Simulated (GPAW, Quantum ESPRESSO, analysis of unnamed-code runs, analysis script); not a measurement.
Entries from a set of simulations; values are calculated unless marked as measured.

## Al2O3 (R-3c):B_Al, transition levels from a 80-atom cell (GPAW)

The cell holds 80 atoms: 31 Al, 1 B and 48 O. Cell: a = 10.292 Å, b = 10.292 Å, c = 10.292 Å, α = 55.4°, β = 55.4°, γ = 55.4°. It derives from Al2O3 (space group R-3c). Nearest the centre at fractional (0.426, 0.426, 0.426): B2 at 0.81 Å, O20 at 1.65 Å, O49 at 1.65 Å, O26 at 1.66 Å, O18 at 2.13 Å, O25 at 2.13 Å, O47 at 2.14 Å, Al1 at 2.59 Å. The cell carries charge +1.

- method: GPAW plane-wave PAW DFT, PBEsol; relaxation of all atoms of a defect supercell at fixed charge in a uniform background (and 2 further levels or steps)
- program: GPAW 26.7.0 and analysis script
- settings of one run: k points one point (1/4, 1/4, 1/4), mode pw, nbands 200, convergence density: 1e-05, forces: 0.001, cutoff 550 eV, ecut scale 550, cell from relaxed with Quantum ESPRESSO at this level in an earlier run
- cost: 3 runs, 25 min in all on 4 MPI ranks of Arm Neoverse V1, shared host (the runs of this entry)
- notes: The cell carries charge +1 in a uniform background. Of the steps between neighbouring charges, (0/−1) (6.13 eV) lies outside the gap. Where such a step puts a carrier into a host band, it costs more at these k-points than at the band edge (no band-filling term is applied), and its value means little; where the carrier stays bound, the too small gap or a large relaxation puts the step outside. Keep in mind: one k-point off the zone centre stands for the whole zone; PBEsol makes the gap too small and tends to spread out bound carriers.
- gap of the host: 5.98 eV
- level (plus 1/0): 0.30 eV above the valence top
- formation energy at charge plus 1, Fermi level at the valence top, the exchanged atoms from their elements: 2.97 eV
- formation energy at charge 0, Fermi level at the valence top, the exchanged atoms from their elements: 3.27 eV

With GPAW, B_Al has (+1/0) at 0.30 eV above the valence top, in a gap of 5.98 eV (charges −1 to +1 were run). The largest correction, 0.333 eV at charge −1, is 0.227 eV from the point charge and 0.106 eV from the shift.

[Hosts, paths, dates, database ids (printed as entryN), source tags and the programs' standing remarks are cut or masked in the printed files.]

[This study's Quantum ESPRESSO runs used version 7.5.]
